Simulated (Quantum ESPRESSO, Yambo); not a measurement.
An input for Yambo 5.3.0 (HfS2 (P-3m1)):

```
HF_and_locXC
gw0
dyson
ppa
em1d
rim_cut
RandQpts= 1000000
RandGvec= 1 RL
EXXRLvcs= 50 Ry
VXCRLvcs= 200 Ry
Chimod= "HARTREE"
% BndsRnXp
 1 | 101 |
%
NGsBlkXp= 10 Ry
% LongDrXp
 1 | 1 | 1 |
%
% GbndRnge
 1 | 41 |
%
DysSolver= "n"
ExtendOut
PPAPntXp= 27.21138 eV
% QPkrange
 1 | 1 | 11 | 14 |
 12 | 12 | 11 | 14 |
 4 | 4 | 11 | 14 |
%
GTermKind= "BG"
GTermEn= 40.81708 eV
```

```sh
OMP_NUM_THREADS=1 mpirun -n 4 yambo -F gw6.in -J gw6,gw1_W -C gw6 > gw6.log
```

The stored states that it reads are on a 6×6×4 mesh. The structure is trigonal, space group P-3m1 (No. 164). Conventional cell: a = 3.635 Å, b = 3.635 Å, c = 5.850 Å, α = 90.00°, β = 90.00°, γ = 120.00°. Nearest to Hf lie 6 S at 2.51 Å. S has 3 Hf at 2.51 Å nearest. Farther neighbours and most contacts between anions are not listed.

How long will it take on 4 MPI ranks of Arm Neoverse V1, shared host, and how much memory?

It took 58 s; on shared hardware allow 29 s to 1.9 min. Peak host memory was 1.7 GiB.

The screening grows as filled bands × empty bands × pairs of k points, times the square of the screening basis for the matrix.

[Paths, hosts, dates, memory and timing lines, banners, echoed tables and standing remarks are left out of the program output.]

[Logs are printed without paths, hosts, clocks, repeated set-up lines and the standing remarks that a program may print on its own settings, such as how far it seeks lower states.]

[Runs of the session that timed out or met a known fault of the program may be left out.]

[Hosts, paths, dates, database ids (printed as entryN), source tags and the programs' standing remarks are cut or masked in the printed files.]

[This study's Quantum ESPRESSO runs used version 7.5.]
